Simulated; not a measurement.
# Lattice dynamics of BN (Fmm2), part 3 of 4

Aim: the vibrations of BN (Fmm2), their spectra, and whether the structure is stable.

DFT LDA, scalar-relativistic, plane waves, PAW; PAW set soft_1.

So far. Step 3 (Tight relaxation): The largest force component left is 0.57 meV/Å and the pressure is -0.002 GPa, within the tolerances set. The cell now holds 8.78 Å³/atom. Step 4 (Zone-centre response): Before it was imposed, the acoustic sum rule was missed by 9.4e-5 eV/Å² and the charge sum rule by 6.4e-6 e. Small misses are needed for a sound result but don't prove that mesh and cutoff are converged. The relaxed cell has a, b, c = 2.490, 6.556, 4.306 Å (conventional setting).

**5. Phonons on a q mesh**

Stability and thermal properties need the whole zone. Linear response on a 4×4×4 q mesh gives force constants as far as a supercell of that size would, and the tensors from the zone-centre run are typed in so that the long-range dipole term is interpolated apart.

input.yaml reads:

```yaml
crystal:
  lattice:
    - [0.0, 3.2780964121, 2.1527942673]
    - [1.2448199716, 0.0, 2.1527942673]
    - [1.2448199716, 3.2780964121, 0.0]
  atoms:
    - { symbol: B, position: [0.0001266222, 0.0001266222, 0.9998733778] }
    - { symbol: "N", position: [0.6665733678, 0.6665733678, 0.3334266322] }
kpoints:
  mp_grid: { grid: [12, 12, 12] }
hamiltonian:
  xc: lda
  pseudopotentials: { kind: paw, paw: { folder: soft_1 }, xc_functional: pbe }
scf:
  occupations: { method: fixed }
output:
  eigenvalues: true
phonons:
  method: dfpt
  qmesh: [4, 4, 4]
  temperatures: { t_max: 1000, t_step: 50 }
  qpath:
    path:
      - [[0.0, 0.0, 0.0], [0.5, 0.0, 0.5], [1.0, 0.5, 0.5], [0.5, 0.5, 0.0], [0.0, 0.0, 0.0], [0.0, 0.36963916, 0.36963916]]
      - [[1.0, 0.63036084, 0.63036084], [1.0, 0.5, 0.5]]
      - [[0.5, 0.0, 0.5], [0.5, 0.29753843, 0.79753843]]
      - [[0.5, 0.70246157, 0.20246157], [0.5, 0.5, 0.0]]
    npoints: 10
  non_analytic_term:
    high_frequency_dielectric_tensor: [[4.8823, 0.0, 0.0], [0.0, 2.7329, 0.0], [0.0, 0.0, 4.9133]]
    born_effective_charges:
      - { species: B, tensor: [[2.6968, 0.0, 0.0], [0.0, 0.7207, 0.0], [0.0, 0.0, 2.691]] }
      - { species: "N", tensor: [[-2.6968, 0.0, 0.0], [0.0, -0.7207, 0.0], [0.0, 0.0, -2.691]] }
    source: "zone-centre run at this cell"
```

The run is started by

```
$ dft run input.yaml --threads 4 --pin off --max-ram 10240MiB --backend cpu --events-out ev --progress --plain --runs-dir out
```

Numbers of over 12 decimals in the logs are rounded to 6 here.

What it wrote:

```text
Warning: phonons: the dynamical matrix that this run interpolates holds no multipole term above the dipole-dipole one, and a site of this crystal is no centre of inversion, so its interpolated transverse optical and acoustic branches and sound speeds can stay off near Gamma, and the density of states and the thermodynamics with them. What a run solves at a wave vector of phonons.qpoints, Gamma apart, where the deck admits one, is free of this, and under fd what a larger phonons.supercell samples
[...]
Crystal: 2 atoms, lattice volume = 17.570 Å³
Basis set: ecut = 420 eV, 333 PW (Γ), exchange–correlation on 60×60×60 points (8 copies of the dense FFT grid, shifted against one another)
Bands: 8, of which v1, the nominal top of the filled ones, is band 4 counted from 1 (3 counted from 0)
Symmetry: 4 space group operations
k-points: 280 of 1728 (time reversal used)
[...]
SCF iter   1: F=—  HF=-527.804496 eV  |F-HF|=—  |Δ(HF+E_count)|=         —  Δρ=1.49e-1  dr2=3.79e0  ethr=3.10e-3  ⟨swp⟩=4.0  Hψ=13483  notcnv=0  defer=291
[...]
SCF iter   8: F=-526.348384 eV  HF=-526.348384 eV  |F-HF|=2.50e-12  |Δ(HF+E_count)|=  4.76e-10  Δρ=3.38e-7  dr2=8.43e-12  ethr=1.00e-12  ⟨swp⟩=6.0  Hψ=14465  notcnv=0
SCF 1 converged in 8 iterations: F = -526.348384 eV  dr2 = 8.43e-12
[...]
DFPT response loops at q = (0, 0, 0) (fractional): preconditioner auto → none (the input reference at scf.mixing.eps_inf says where Resta's filter doesn't serve); β = 0.50; Broyden in place of MSR1
[...]
WARN: phonons: 32 modes above zero would be rigid motions if what is in doubt were free, and are counted in the zero-point energy, free energy, entropy and heat capacity. With what each adds to F at 1000 K, by the weight of its row in the mesh: 6.80 cm⁻¹ (-0.000 eV; rigid weight 1.000, of which rotation 0.000), 11.06 cm⁻¹ (-0.000 eV; rigid weight 1.000, of which rotation 0.000), 13.52 cm⁻¹ (-0.000 eV; rigid weight 1.000, of which rotation 0.000), 20.10 cm⁻¹ (-0.000 eV; rigid weight 1.000, of which rotation 0.000), 21.77 cm⁻¹ (-0.000 eV; rigid weight 1.000, of which rotation 0.000), 26.45 cm⁻¹ (-0.000 eV; [rest of the remark cut]
SCF converged after 8 iterations
Free energy (F): -526.348384 eV
[...]
Internal energy: -526.348384 eV  (E = F + TS)
E sigma→0 (E₀):  -526.348384 eV
Fermi energy:    4.853985 eV
[...]
--- Band table (eV; the first three rows and the last of 280) ---
[...]
--- Phonons (Γ-DFPT): 6 representative perturbations + reference (Σ response iterations 18) ---
  ASR residual: 9.430e-5 → 0.000e0 eV/Å²; symmetrization residual: 2.439e-7 eV/Å²
  ASR residual per site (eV/Å²): 8.25e-5 9.43e-5
  Γ frequencies (cm⁻¹): 0.00 0.00 0.00 763.56 1387.84 1388.53
--- Phonons (arbitrary-q DFPT): 18 irreducible q on the 4×4×4 mesh ---
  q = [0.0000, 0.0000, 0.0000] (star 1, of the zone-centre solve; hermiticity 1.13e-8, symmetrization 3.50e-15): -0.00 -0.00 0.00 763.56 1387.84 1388.53
  q = [0.0000, 0.0000, 0.2500] (star 8, 6 solved perturbations on 1728 of 1728 k-point pairs: no pair is spared here; hermiticity 6.77e-9, symmetrization 0.00e0): 135.96 405.94 713.17 725.12 1332.81 1528.02
[...]
sum rule: each row above includes the acoustic sum rule's correction from the zone centre's row sums; it moved no ω² by more than (1.44 cm⁻¹)²
  mesh force constants: q→R imaginary residual 0.00e0; ASR residual 9.430e-5 → 0.000e0 eV/Å²; symmetrization residual 4.974e-14 eV/Å²
  interpolated dispersion: 85 rows × 6 modes
  density of states and harmonic sums: on the 32×32×32 q-mesh, interpolated from the force constants of a 4×4×4 supercell (with the dipole–dipole term of supplied tensors)
  largest difference from the sums on the solved wave vectors: F 1.01e-2 eV, S 1.81e-5 and C_V 7.65e-6 eV/K
  zero-point energy: 0.311891 eV/cell   skipped modes (ω ≤ 0): 35, of them read as no rigid motion or as one in doubt: 32 (3.387e-3 modes/cell left out, lowest -40.20 cm⁻¹)   rigid motions above zero, counted: 32   left out of the sums: 5.80e-4 of the cell's modes: C_V's classical limit lies that fraction below 3 k_B per atom; for a crystal, a wire or a layer, F and S can be off by more, and a phonons.interpolated_qmesh denser along its periods is the remedy for the sampling
```

Run time: 4.4 min. Hardware: 4 threads of Arm Neoverse V1, shared host; peak memory 0.84 GiB.

This step gave:

* sum-rule residual before enforcement: 9.43e-5 eV/Å²
* lowest frequency on the path: -40.20 cm⁻¹
* highest frequency on the path or at a solved wavevector: 1616 cm⁻¹
* lowest mode on the q mesh (acoustic modes at Γ apart): -40.2 cm⁻¹

Frequencies (cm⁻¹) solved at each irreducible wavevector; negative means imaginary. Frequencies by wavevector, by row:

```
q in reciprocal lattice units  star  mode 1  mode 2  mode 3  mode 4  mode 5  mode 6
                        0 0 0     1       0       0       0   763.6    1388    1388
                     0 0 0.25     8     136   405.9   713.2   725.1    1333    1528
                     0 0 -0.5     4   320.9     549   619.8    1167    1286    1317
                  0 0.25 0.25     2   289.1   621.8   743.1   988.2    1296    1345
                  0 0.25 -0.5     8   288.8     640   744.3   989.9    1298    1330
                 0 0.25 -0.25     4   139.7   408.2   713.4   738.6    1335    1505
                  0 -0.5 -0.5     1   340.1   551.1   635.2    1166    1290    1300
                  0.25 0 0.25     2   -27.9    48.4    77.8   815.4    1387    1390
                  0.25 0 -0.5     8   148.8   405.6   715.9   750.6    1332    1488
                 0.25 0 -0.25     4     320     549   619.7    1167    1287    1317
                  0.25 0.25 0     2   106.5   406.4   711.4   719.8    1334    1538
               0.25 0.25 -0.5     4   280.2   631.4   744.4   990.2    1296    1337
              0.25 0.25 -0.25     8   271.1   619.2   744.2   991.2    1297    1343
              0.25 -0.5 -0.25     2   319.6     550   617.3    1168    1290    1314
              0.25 -0.25 -0.5     2   164.6     410   712.1   755.9    1336    1480
                  -0.5 0 -0.5     1   -40.2    67.6   108.7   812.1    1386    1392
              -0.5 0.25 -0.25     2   269.9   640.4   745.7     992    1295    1329
                  -0.5 -0.5 0     1   294.7   548.9   598.8    1169    1289    1330
```

Interpolated from a 4×4×4 q mesh, with the LO-TO term (at Γ the limit along the path; where Γ stands inside the path, tables give the limit on arrival). The phonon branches at the labelled points (cm⁻¹):

```
     point  branch 1  branch 2  branch 3  branch 4  branch 5  branch 6
         Γ         0         0         0       819      1388      1388
   halfway       -28        48        78       815      1387      1390
         Y       -40        68       109       812      1386      1392
   halfway       165       410       712       756      1336      1480
         T       340       551       635      1166      1290      1300
   halfway       320       550       617      1168      1290      1314
         Z       295       549       599      1169      1289      1330
   halfway       106       406       711       720      1334      1538
         Γ         0         0         0       764      1388      1613
   halfway       199       576       684       824      1320      1471
        Σ0       335       598       827      1082      1216      1297
jump to U0       335       598       827      1082      1216      1297
   halfway       336       624       650      1138      1271      1295
         T       340       551       635      1166      1290      1300
 jump to Y       -40        68       109       812      1386      1392
   halfway       145       471       704       751      1335      1470
        C0       307       594       840      1063      1234      1294
jump to A0       307       594       840      1063      1234      1294
   halfway       301       584       752      1112      1264      1294
         Z       295       549       599      1169      1289      1330
```

The phonon branches as a text plot (rows in cm⁻¹; labels by their first letter):

```
   1582 |                        *******
   1513 |        **            **       *
   1444 |       *  **        **          *          ****
   1375 |*********               *******  *        **** **
   1306 |         ***************       ***********    **********
   1237 |                                   * ***          ***
   1168 |             *******                *   **            **
   1099 |            *                       ****          ****
   1029 |                    *             **             *
    960 |           *         *           *              *
    891 |                                    *          *  **
    822 |********  *           *         *  * **   *** *     *
    753 |        ***            ********   *          **  *
    684 |         * *         ***       ***     *       **    *
    615 |        *   *********   *        *********   * * **  ***
    546 |            *********         * *        *    *    **  *
    477 |          **         **        *            *
    408 |       * *             *     *               *
    339 |        *   ******      **    *    ******* *      ***
    270 |       *   *      ***            **         *   **   ***
    201 |          *          *   *  **  *         **  **
    132 |    ******            **  * *  *          ****
     63 | *****                  * *  **           *
     -6 |******                   ****
         Γ    Y       T     Z       Γ        Σ|U T|Y      C|A   Z
```

The phonon density of states has structure finer than the step of the table below, so its rows give means over 50 cm⁻¹, whole bins alone (the curve runs from -50 to 1610 cm⁻¹). Peaks (cm⁻¹: height): 310.0: 0.00981, 610.0: 0.0098, 1070.0: 0.00405, 1290.0: 0.0219.

Tetrahedra on a 32×32×32 mesh, mean over bins of 20 cm-1. Interpolated from a 4×4×4 q mesh. Table of phonon density of states by wavenumber; means over each step:

```
wavenumber (cm⁻¹)  phonon density of states (1/cm⁻¹/cell)
                0                                  2.1e-4
               50                                 0.00105
              100                                 0.00288
              150                                 0.00301
              200                                 0.00334
              250                                 0.00434
              300                                 0.00712
              350                                 0.00251
              400                                 0.00146
              450                                 0.00184
              500                                 0.00252
              550                                 0.00417
              600                                 0.00788
              650                                 0.00787
              700                                 0.00644
              750                                 0.00586
              800                                 0.00356
              850                                 0.00183
              900                                 0.00137
              950                                 0.00158
             1000                                 0.00193
             1050                                 0.00287
             1100                                 0.00278
             1150                                 0.00151
             1200                                  5.2e-4
             1250                                 0.00275
             1300                                  0.0151
             1350                                 0.00838
             1400                                 0.00411
             1450                                 0.00386
             1500                                 0.00357
             1550                                 0.00143
```

The partial phonon density of states has structure finer than the step of the table below, so its rows give means over 50 cm⁻¹, whole bins alone (the curve runs from -50.1 to 1669 cm⁻¹). Peaks (cm⁻¹: height): B 620.3: 0.00732, 1301.5: 0.0118; N 306.7: 0.00751, 760.8: 0.00269, 1074.4: 0.00273, 1301.5: 0.00829.

Phonopy on the run's constants, 21x21x21 mesh, Gaussian sigma 12.3 cm-1. Interpolated from a 4×4×4 q mesh. The partial phonon density of states by wavenumber; means over each step; values in 1/cm⁻¹/cell:

```
wavenumber (cm⁻¹)        B        N
                0   9.3e-5   1.2e-4
               50   4.3e-4   6.0e-4
              100  0.00116  0.00168
              150  0.00121  0.00199
              200   9.9e-4  0.00210
              250  0.00119  0.00322
              300  0.00118  0.00601
              350   5.4e-4  0.00187
              400   6.1e-4   7.8e-4
              450   8.4e-4  0.00105
              500  0.00123  0.00155
              550  0.00186  0.00200
              600  0.00583  0.00218
              650  0.00546  0.00237
              700  0.00387  0.00258
              750  0.00322  0.00261
              800  0.00178  0.00181
              850   8.1e-4  0.00111
              900   5.1e-4   8.5e-4
              950   5.4e-4   9.8e-4
             1000   6.1e-4  0.00130
             1050   6.5e-4  0.00216
             1100   4.5e-4  0.00231
             1150   1.5e-4  0.00140
             1200   4.7e-4   1.1e-4
             1250  0.00204   6.3e-4
             1300  0.00911  0.00616
             1350  0.00515  0.00317
             1400  0.00255  0.00154
             1450  0.00230  0.00152
             1500  0.00209  0.00148
             1550   8.3e-4   6.0e-4
             1600   2.0e-4   1.5e-4
```

Second derivatives of the energy by pair, one row for each kind of neighbour of each atom listed. Each entry sums the pair over the periodic images of the supercell that the q mesh stands for, and in a polar crystal it holds the long-range dipole part too. Force constants by pair, by row:

```
atom  neighbour  distance (Å)  third of the trace (eV/Å²)  along the pair's line (eV/Å²)
  B1     itself             0                       39.64                              –
  B1          N         1.436                      -12.03                         -23.08
  B1          N         1.436                      -12.01                         -23.12
  B1          B         2.487                     -0.6055                          -4.66
  B1          B          2.49                     -0.6153                         -4.652
  B1          N         2.869                      -0.312                          1.234
  B1          N         2.874                     -0.3007                          1.244
  B1          N         3.356                     -0.0471                          0.292
  B1          B         3.506                      0.1051                        -0.3545
  N2     itself             0                       40.66                              –
  N2          B         1.436                      -12.03                         -23.08
  N2          B         1.436                      -12.01                         -23.12
  N2          N         2.487                     -0.7287                          -5.02
  N2          N          2.49                     -0.7076                           -4.9
  N2          B         2.869                      -0.312                          1.234
  N2          B         2.874                     -0.3007                          1.244
  N2          B         3.356                     -0.0471                          0.292
  N2          N         3.506                     -0.0246                        -0.3116
```

Symmetry leaves 18 wavevectors to solve. The lowest mode among them, the acoustic zeros apart, lies at q = (-0.5, 0, -0.5) and is imaginary, 40.2i cm⁻¹, so the energy falls along it.

[end of part 3 of 4]

[Logs are printed without paths, hosts, clocks, repeated set-up lines and the standing remarks that a program may print on its own settings, such as how far it seeks lower states.]

[Hosts, paths, dates, database ids (printed as entryN), source tags and the programs' standing remarks are cut or masked in the printed files.]
